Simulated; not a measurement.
# InP (F-43m) under biaxial strain in the (001) plane

Aim: how do the optical modes of InP (F-43m) shift and split under this strain?

Calculated with an electronic-structure code; DFT LDA, scalar-relativistic, plane waves, PAW; PAW set soft_1.

Most raw output is cut from this account.

The database entry behind the starting cell differs from later determinations by our own check (0.1 to 0.3 % short, probably kX units), so it need not match the best structure at ambient conditions.

In doubt: the program warns that the response may not be converged on this k-mesh (steps 4, 8), which bears on the force constants and all frequencies.

### Step 1. Set-up

It takes space group F-43m (No. 216, cubic). Conventional cell: a = 5.861 Å, b = 5.861 Å, c = 5.861 Å, α = 90.00°, β = 90.00°, γ = 90.00°. P has 4 In at 2.54 Å nearest. In has 4 P at 2.54 Å nearest. Farther neighbours are not listed.

As a file:

```cif
data_structure
_symmetry_space_group_name_H-M 'P 1'
_symmetry_Int_Tables_number 1
_cell_length_a 4.1444
_cell_length_b 4.1444
_cell_length_c 4.1444
_cell_angle_alpha 60.000
_cell_angle_beta 60.000
_cell_angle_gamma 60.000
_cell_volume 50.33
loop_
_atom_site_label
_atom_site_type_symbol
_atom_site_fract_x
_atom_site_fract_y
_atom_site_fract_z
_atom_site_occupancy
P1 P 0.75000 0.75000 0.75000 1
In2 In 0.00000 0.00000 0.00000 1
```

### Step 2. Relaxation

Harmonic phonons are second derivatives at a point where the forces vanish, and they are wanted at zero stress, so atoms and cell are relaxed first.

Contents of input.yaml:

```yaml
crystal:
  lattice:
    - [0.0, 2.9305, 2.9305]
    - [2.9305, 0.0, 2.9305]
    - [2.9305, 2.9305, 0.0]
  atoms:
    - { symbol: P, position: [0.75, 0.75, 0.75] }
    - { symbol: In, position: [0.0, 0.0, 0.0] }
kpoints:
  mp_grid: { grid: [10, 10, 10] }
hamiltonian:
  xc: lda
  pseudopotentials: { kind: paw, paw: { folder: soft_1 }, xc_functional: pbe }
scf:
  occupations: { method: gaussian, width: 0.02 }
output:
  forces: true
  stress: true
  eigenvalues: true
  write_density: true
  write_potential: true
  elf: true
  volumetric_format: npy
relax:
  adjacent_minimum: "off"
  f_tol: 0.005
  max_steps: 80
  cell: { stress_tol: 0.05 }
```

On the command line:

```sh
$ dft run input.yaml --threads 4 --pin off --max-ram 10240MiB --backend cpu --events-out ev --progress --plain --runs-dir out
```

The job ended after 3.2 s (4 threads of Arm Neoverse V2, shared host; peak memory 0.35 GiB; 11 s of CPU time).

The steps of the relaxation:

```
step  energy less that of the first step (eV)  largest force component (eV/Å)  pressure (GPa)  volume (Å³)
   1                                   0.0000                          0.0000           -1.20        50.33
   2                                  -0.0034                          0.0000            0.19        49.32
   3                                  -0.0034                          0.0000           -0.01        49.46
  4*                                  -0.0033                          0.0000           -0.01        49.46
```

Relaxation steps marked * repeat the geometry before them on a plane-wave basis chosen anew for their cell, so energy and pressure can jump there.

The run keeps the 24 symmetry operations that it works with, so distortions that break them were not tested.

```
conventional cell, symmetrised  before  after  change
                         a (Å)   5.861  5.827  -0.6 %
                         b (Å)   5.861  5.827  -0.6 %
                         c (Å)   5.861  5.827  -0.6 %
              volume (Å³/atom)   25.17  24.73  -1.7 %
```

The relaxed structure:

```xyz
2
Lattice="0.0000 2.9135 2.9135 2.9135 0.0000 2.9135 2.9135 2.9135 0.0000" Properties=species:S:1:pos:R:3 pbc="T T T"
P     4.3702    4.3702    4.3702
In    0.0000    0.0000    0.0000
```

This step gave:

```yaml
pressure: -0.007782 GPa
gap_on_the_k_mesh: 0.5747 eV
volume_per_atom: 24.73 Å³
```

Valence density in the ac plane of a cell with a along [110], b along [-110] and c along [001] of the cube at fractional y = 0.000, with atoms of P and In within 0.2 Å of it. It is the smooth field of the valence electrons, not physical close to the nuclei.

Ten steps, logarithmic in the rise over the least value, from '0' (0.02 × 1e0 e/Å³) to '9' (9.48 × 1e0 e/Å³), each cell a mean:
```
98521111258997311112379
76310000136775210001257
43210000123432100000123
11100000011111000000011
00000000000000000000000
00000000000000000000000
00000000000000000000000
00001111000000001110000
00012222100000112221100
00123443210000133433100
01234444321001234443210
11234224321112343134321
22344334432222344244322
54344444434554344444345
87433333347886333333368
98532222368997422222479
```
Columns run along a (8.2 Å), rows up along c (5.8 Å), edges of the conventional cell, whose origin can differ from the input's. Atoms in or near the plane, at fractional coordinates: P at (0.75, 0.25), P at (0.25, 0.25), In at (0.50, 0.00), In at (0.00, 0.00).

ELF in the ac plane of a cell with a along [110], b along [-110] and c along [001] of the cube at fractional y = 0.000, with atoms of P and In within 0.2 Å of it. It is the smooth field of the valence electrons, not physical close to the nuclei.

Values, 9 rows by 16 columns, each cell a mean:
```
0.08 0.22 0.23 0.20 0.19 0.22 0.25 0.12 0.08 0.22 0.23 0.20 0.19 0.22 0.25 0.12
0.23 0.22 0.14 0.05 0.03 0.11 0.20 0.23 0.23 0.22 0.14 0.05 0.03 0.11 0.20 0.23
0.14 0.10 0.04 0.02 0.02 0.03 0.08 0.13 0.14 0.10 0.04 0.02 0.02 0.03 0.08 0.13
0.03 0.03 0.04 0.09 0.10 0.06 0.03 0.03 0.03 0.03 0.04 0.09 0.10 0.06 0.03 0.03
0.02 0.08 0.28 0.50 0.53 0.36 0.13 0.02 0.02 0.08 0.28 0.50 0.53 0.36 0.13 0.02
0.07 0.31 0.63 0.69 0.67 0.68 0.43 0.11 0.07 0.31 0.63 0.69 0.67 0.68 0.43 0.11
0.21 0.54 0.76 0.25 0.10 0.68 0.66 0.27 0.21 0.54 0.76 0.25 0.10 0.68 0.66 0.27
0.22 0.35 0.78 0.69 0.58 0.83 0.48 0.23 0.22 0.35 0.78 0.69 0.58 0.83 0.48 0.23
0.04 0.19 0.39 0.65 0.66 0.50 0.24 0.07 0.04 0.19 0.39 0.65 0.66 0.50 0.24 0.07
```
Columns run along a (8.2 Å), rows up along c (5.8 Å), edges of the conventional cell, whose origin can differ from the input's. Atoms in or near the plane, at fractional coordinates: P at (0.75, 0.25), P at (0.25, 0.25), In at (0.50, 0.00), In at (0.00, 0.00).

Electrostatic potential energy in the ac plane of a cell with a along [110], b along [-110] and c along [001] of the cube at fractional y = 0.000, with atoms of P and In within 0.2 Å of it. With pseudopotentials it is smooth inside the atoms' cores, unlike the true potential.

Values in eV, 9 rows by 16 columns, each cell a mean:
```
-30 -18   4  10  10   7 -10 -28 -30 -18   4  10  10   7 -10 -28
 -4   4   9  11  11  10   6  -2  -4   4   9  11  11  10   6  -2
 10  10  11  11  11  11  10  10  10  10  11  11  11  11  10  10
 11  11  11  11  11  11  11  11  11  11  11  11  11  11  11  11
 11  11  10   9   9  10  11  11  11  11  10   9   9  10  11  11
 11  10   4 -13 -18  -1   9  11  11  10   4 -13 -18  -1   9  11
  9   8  -9 -39 -41 -21   6   9   9   8  -9 -39 -41 -21   6   9
-12  -1  -1 -24 -28  -7   1 -10 -12  -1  -1 -24 -28  -7   1 -10
-31 -22   3   6   6   5 -13 -30 -31 -22   3   6   6   5 -13 -30
```
Columns run along a (8.2 Å; values clipped at the 3rd and 97th percentile), rows up along c (5.8 Å), edges of the conventional cell, whose origin can differ from the input's. Atoms in or near the plane, at fractional coordinates: P at (0.75, 0.25), P at (0.25, 0.25), In at (0.50, 0.00), In at (0.00, 0.00).

In this step the volume went from 25.17 to 24.73 Å³/atom.

### Step 3. Tight relaxation

A first tight relaxation and response on 12×12×12 k points, not shown, drew a warning on the mesh, so the tight relaxation is repeated on 20×20×20 points.

Contents of input.yaml:

```yaml
crystal:
  lattice:
    - [0.0, 2.9134906291, 2.9134906291]
    - [2.9134906291, 0.0, 2.9134906291]
    - [2.9134906291, 2.9134906291, 0.0]
  atoms:
    - { symbol: P, position: [0.75, 0.75, 0.75] }
    - { symbol: In, position: [0.0, 0.0, 0.0] }
kpoints:
  mp_grid: { grid: [20, 20, 20] }
hamiltonian:
  xc: lda
  pseudopotentials: { kind: paw, paw: { folder: soft_1 }, xc_functional: pbe }
scf:
  occupations: { method: fixed }
output:
  forces: true
  stress: true
  eigenvalues: true
relax:
  adjacent_minimum: "off"
  f_tol: 0.001
  max_steps: 60
  cell: { stress_tol: 0.01 }
```

Wall time 7.7 s (4 threads); peak memory 0.5 GiB.

Little changed from the start: no atom moved by 0.005 Å and no cell edge by 0.1 %.

Numbers from this step:

```yaml
pressure: -2.90e-4 GPa
gap_on_the_k_mesh: 0.5750 eV
```

The forces vanish by symmetry and the pressure is 0.000 GPa, within the tolerances set. The cell now holds 24.73 Å³/atom.

### Step 4. Modes at rest

The modes at rest are the reference of the series, and the response to a field gives the dielectric tensor and the Born charges.

Changes to input.yaml since step 3:

```diff
@@ -16,9 +16,6 @@
 output:
-  forces: true
-  stress: true
   eigenvalues: true
-relax:
-  adjacent_minimum: "off"
-  f_tol: 0.001
-  max_steps: 60
-  cell: { stress_tol: 0.01 }
+phonons:
+  method: dfpt
+  dielectric: true
+  rigid_motions: translations
```

It took 1.9 min on 4 threads; peak memory 3.1 GiB; 7.2 min of CPU time.

Numbers from this step:

* sum-rule residual before enforcement: 1.13e-4 eV/Å²
* miss of the charge sum rule: 6.08e-4 e
* estimated error of the dielectric tensor: 0.03444
* estimated error of the Born charges: 0.01413 e
* point group: -43m
* highest optical mode at the zone centre (no LO-TO term): 303.6 cm⁻¹
* lowest optical zone-centre mode: 303.6 cm⁻¹
* mean high-frequency dielectric constant: 11.64
* largest Born charge (third of the trace): -2.464 e
* mean static dielectric constant: 14.33
* top of the zone-centre spectrum with the field: 336.8 cm⁻¹

Without the LO-TO term. Patterns of degenerate modes are one choice out of their space. The modes at Γ (shares of kinetic energy by element, %):

```
mode  frequency (cm⁻¹)  symmetry  P %  In %
   1               0.0  acoustic   21    79
   2               0.0  acoustic   21    79
   3               0.0  acoustic   21    79
   4             303.6        T2   79    21
   5             303.6        T2   79    21
   6             303.6        T2   79    21
```

Displacements in mode 5 (303.6 cm⁻¹), the largest set to 1:
```
P1   0.00  1.00  0.00
In2  0.00 -0.27  0.00
```

Optical modes at the zone centre, without and with the macroscopic field of the longitudinal modes; each column is sorted by frequency, so a row need not hold one and the same mode. Modes with and without the field, by row:

```
rank among optical modes  no field (cm⁻¹)  q along (1, 0, 0) (cm⁻¹)
                       1            303.6                     303.6
                       2            303.6                     303.6
                       3            303.6                     336.8
```

Born charge (rows field, columns displacement) (e), principal values of the symmetric part by kind of site:

```
atom  atoms with these values    low  middle   high   mean
  P1                        1  -2.46   -2.46  -2.46  -2.46
 In2                        1   2.46    2.46   2.46   2.46
```

In full for In2:

```
2.46 0.00 0.00
0.00 2.46 0.00
0.00 0.00 2.46
```

High-frequency dielectric tensor:

```
11.64  0.00  0.00
 0.00 11.64  0.00
 0.00  0.00 11.64
```

Static dielectric tensor (ions relaxed, fixed cell):

```
14.33  0.00  0.00
 0.00 14.33  0.00
 0.00  0.00 14.33
```

Transverse modes. Lines of the infrared spectrum (strongest = 100):

```
position (cm⁻¹)  label  relative intensity
            304     T2                 100
```

Before it was imposed, the acoustic sum rule was missed by 1.1e-4 eV/Å² and the charge sum rule by 6.1e-4 e. Small misses are needed for a sound result but don't prove that mesh and cutoff are converged. The lowest optical mode is real, 304 cm⁻¹.

The log warns of the k mesh: “the force constants stand on the 20×20×20 k-mesh, whose period is 11.28 times the interband length at k = (0.0000, 0.0000, 0.0000), direct gap 0.575 eV, under 14: take them and everything formed from them as unconverged”. So the frequencies of this run count as unconverged too.

### Step 5. Relaxation of a member: biaxial strain of +4 % in the (001) plane

The cell takes a biaxial strain of +4 % in the (001) plane. The strained lengths are held, while the rest of the cell and the atoms relax.

input.yaml, the sections that differ from step 4:

```yaml
crystal:
  lattice:
    - [0.0, 3.0300302543, 2.8124642227]
    - [3.0300302543, 0.0, 2.8124642227]
    - [3.0300302543, 3.0300302543, 0.0]
  atoms:
    - { symbol: P, position: [0.75, 0.75, 0.75] }
    - { symbol: In, position: [0.0, 0.0, 0.0] }
  conventional_axes: [[-1, 1, 1], [1, -1, 1], [1, 1, -1]]
scf:
  occupations: { method: gaussian, width: 0.02 }
output:
  forces: true
  stress: true
  eigenvalues: true
relax:
  adjacent_minimum: "off"
  f_tol: 0.001
  max_steps: 60
  cell: { stress_tol: 0.01, fix: [a, b, gamma] }
# kpoints, hamiltonian: as in step 4
# phonons: removed
```

It took 38 s on 4 threads; peak memory 0.8 GiB; 2.5 min of CPU time.

Step by step:

```
step  energy less that of the first step (eV)  largest force component (eV/Å)  pressure (GPa)  volume (Å³)
   1                                   0.0000                          0.0000           -2.89        51.64
   2                                  -0.0020                          0.0000           -2.26        51.05
   3                                  -0.0020                          0.0000           -2.20        51.00
  4*                                  -0.0019                          0.0000           -2.20        51.00
```

Relaxation steps marked * repeat the geometry before them on a plane-wave basis chosen anew for their cell, so energy and pressure can jump there.

Forces are held to the 8 operations that the run works with; a distortion that breaks them can't arise in this run.

```
conventional cell, symmetrised  before  after  change
                         a (Å)   4.285  4.285  +0.0 %
                         b (Å)   4.285  4.285  +0.0 %
                         c (Å)   5.625  5.555  -1.2 %
              volume (Å³/atom)   25.82  25.50  -1.2 %
```

The relaxed structure:

```xyz
2
Lattice="0.0000 3.0300 2.7773 3.0300 0.0000 2.7773 3.0300 3.0300 0.0000" Properties=species:S:1:pos:R:3 pbc="T T T"
P     4.5450    4.5450    4.1660
In    0.0000    0.0000    0.0000
```

Numbers from this step:

```
pressure          : -2.199 GPa
volume per atom   : 25.50 Å³
gap on the k-mesh : 0.1433 eV
```

The forces vanish by symmetry.

### Step 6. Modes of this member: biaxial strain of +4 % in the (001) plane

The zone-centre modes follow for biaxial strain of +4 % in the (001) plane.

input.yaml, the sections that differ from step 5:

```yaml
crystal:
  lattice:
    - [0.0, 3.0300302543, 2.7773408754]
    - [3.0300302543, 0.0, 2.7773408754]
    - [3.0300302543, 3.0300302543, 0.0]
  atoms:
    - { symbol: P, position: [0.75, 0.75, 0.75] }
    - { symbol: In, position: [0.0, 0.0, 0.0] }
output:
  eigenvalues: true
phonons:
  method: dfpt
# kpoints, hamiltonian, scf: as in step 5
# relax: removed
```

Wall time 75 s (4 threads); peak memory 2.2 GiB; 4.7 min of CPU time.

This step gave:

| Quantity | Value |
| --- | --- |
| sum-rule residual before enforcement | 7.79e-5 eV/Å² |
| point group | -42m |
| highest optical mode at the zone centre (no LO-TO term) | 291.5 cm⁻¹ |
| lowest optical zone-centre mode | 283.1 cm⁻¹ |

Without the LO-TO term. Patterns of degenerate modes are one choice out of their space. The modes at Γ (shares of kinetic energy by element, %):

```
mode  frequency (cm⁻¹)  symmetry  P %  In %
   1               0.0  acoustic   21    79
   2               0.0  acoustic   21    79
   3               0.0  acoustic   21    79
   4             283.1        B2   79    21
   5             291.5         E   79    21
   6             291.5         E   79    21
```

Without the LO-TO term the lowest optical mode is real, 283 cm⁻¹, and the highest lies at 291.5 cm⁻¹.

### Step 7. Relaxation of a member: biaxial strain of -4 % in the (001) plane

The cell takes a biaxial strain of -4 % in the (001) plane. The strained lengths are held, while the rest of the cell and the atoms relax.

input.yaml, the sections that differ from step 6:

```yaml
crystal:
  lattice:
    - [0.0, 2.7969510039, 3.0096029994]
    - [2.7969510039, 0.0, 3.0096029994]
    - [2.7969510039, 2.7969510039, 0.0]
  atoms:
    - { symbol: P, position: [0.75, 0.75, 0.75] }
    - { symbol: In, position: [0.0, 0.0, 0.0] }
  conventional_axes: [[-1, 1, 1], [1, -1, 1], [1, 1, -1]]
output:
  forces: true
  stress: true
  eigenvalues: true
relax:
  adjacent_minimum: "off"
  f_tol: 0.001
  max_steps: 60
  cell: { stress_tol: 0.01, fix: [a, b, gamma] }
# kpoints, hamiltonian, scf: as in step 6
# phonons: removed
```

Elapsed: 37 s, on 4 threads; peak memory 0.76 GiB; 2.4 min of CPU time.

Step by step:

```
step  energy less that of the first step (eV)  largest force component (eV/Å)  pressure (GPa)  volume (Å³)
   1                                   0.0000                          0.0000            3.75        47.09
   2                                  -0.0020                          0.0000            2.80        47.59
   3                                  -0.0020                          0.0000            2.82        47.58
  4*                                  -0.0021                          0.0000            2.82        47.58
```

Relaxation steps marked * repeat the geometry before them on a plane-wave basis chosen anew for their cell, so energy and pressure can jump there.

The run keeps the 8 symmetry operations that it works with, so distortions that break them were not tested.

```
conventional cell, symmetrised  before  after  change
                         a (Å)   3.955  3.955  -0.0 %
                         b (Å)   3.955  3.955  -0.0 %
                         c (Å)   6.019  6.082  +1.0 %
              volume (Å³/atom)   23.54  23.79  +1.0 %
```

The relaxed structure:

```xyz
2
Lattice="0.0000 2.7970 3.0409 2.7970 0.0000 3.0409 2.7970 2.7970 0.0000" Properties=species:S:1:pos:R:3 pbc="T T T"
P     4.1954    4.1954    4.5613
In    0.0000    0.0000    0.0000
```

Numbers from this step:

* pressure: 2.817 GPa
* gap on the k-mesh: 0.5928 eV
* volume per atom: 23.79 Å³

The forces vanish by symmetry.

The cell grew by 1.0 % in volume.

### Step 8. Modes of this member: biaxial strain of -4 % in the (001) plane

The zone-centre modes follow for biaxial strain of -4 % in the (001) plane, with the response to a field.

input.yaml, the sections that differ from step 7:

```yaml
crystal:
  lattice:
    - [0.0, 2.7969510039, 3.0408762019]
    - [2.7969510039, 0.0, 3.0408762019]
    - [2.7969510039, 2.7969510039, 0.0]
  atoms:
    - { symbol: P, position: [0.75, 0.75, 0.75] }
    - { symbol: In, position: [0.0, 0.0, 0.0] }
scf:
  occupations: { method: fixed }
output:
  eigenvalues: true
phonons:
  method: dfpt
  dielectric: true
  rigid_motions: translations
# kpoints, hamiltonian: as in step 7
# relax: removed
```

Run time: 9.1 min. Hardware: 4 threads; peak memory 7.4 GiB.

Numbers from this step:

```yaml
sum_rule_residual_before_enforcement: 1.34e-4 eV/Å²
miss_of_the_charge_sum_rule: 7.62e-4 e
estimated_error_of_the_dielectric_tensor: 0.03411
estimated_error_of_the_born_charges: 0.01476 e
highest_optical_mode_at_the_zone_centre_no_lo_to_term: 326.3 cm⁻¹
lowest_optical_zone_centre_mode: 311.7 cm⁻¹
mean_high_frequency_dielectric_constant: 11.40
largest_born_charge_third_of_the_trace: -2.431 e
mean_static_dielectric_constant: 13.90
top_of_the_zone_centre_spectrum_with_the_field: 363.0 cm⁻¹
```

Without the LO-TO term. Patterns of degenerate modes are one choice out of their space. The modes at Γ (shares of kinetic energy by element, %):

```
mode  frequency (cm⁻¹)  symmetry  P %  In %
   1               0.0  acoustic   21    79
   2               0.0  acoustic   21    79
   3               0.0  acoustic   21    79
   4             311.7         E   79    21
   5             311.7         E   79    21
   6             326.3        B2   79    21
```

(Part 1 of 2 ends here.)

[Logs are printed without paths, hosts, clocks, repeated set-up lines and the standing remarks that a program may print on its own settings, such as how far it seeks lower states.]

[Hosts, paths, dates, database ids (printed as entryN), source tags and the programs' standing remarks are cut or masked in the printed files.]
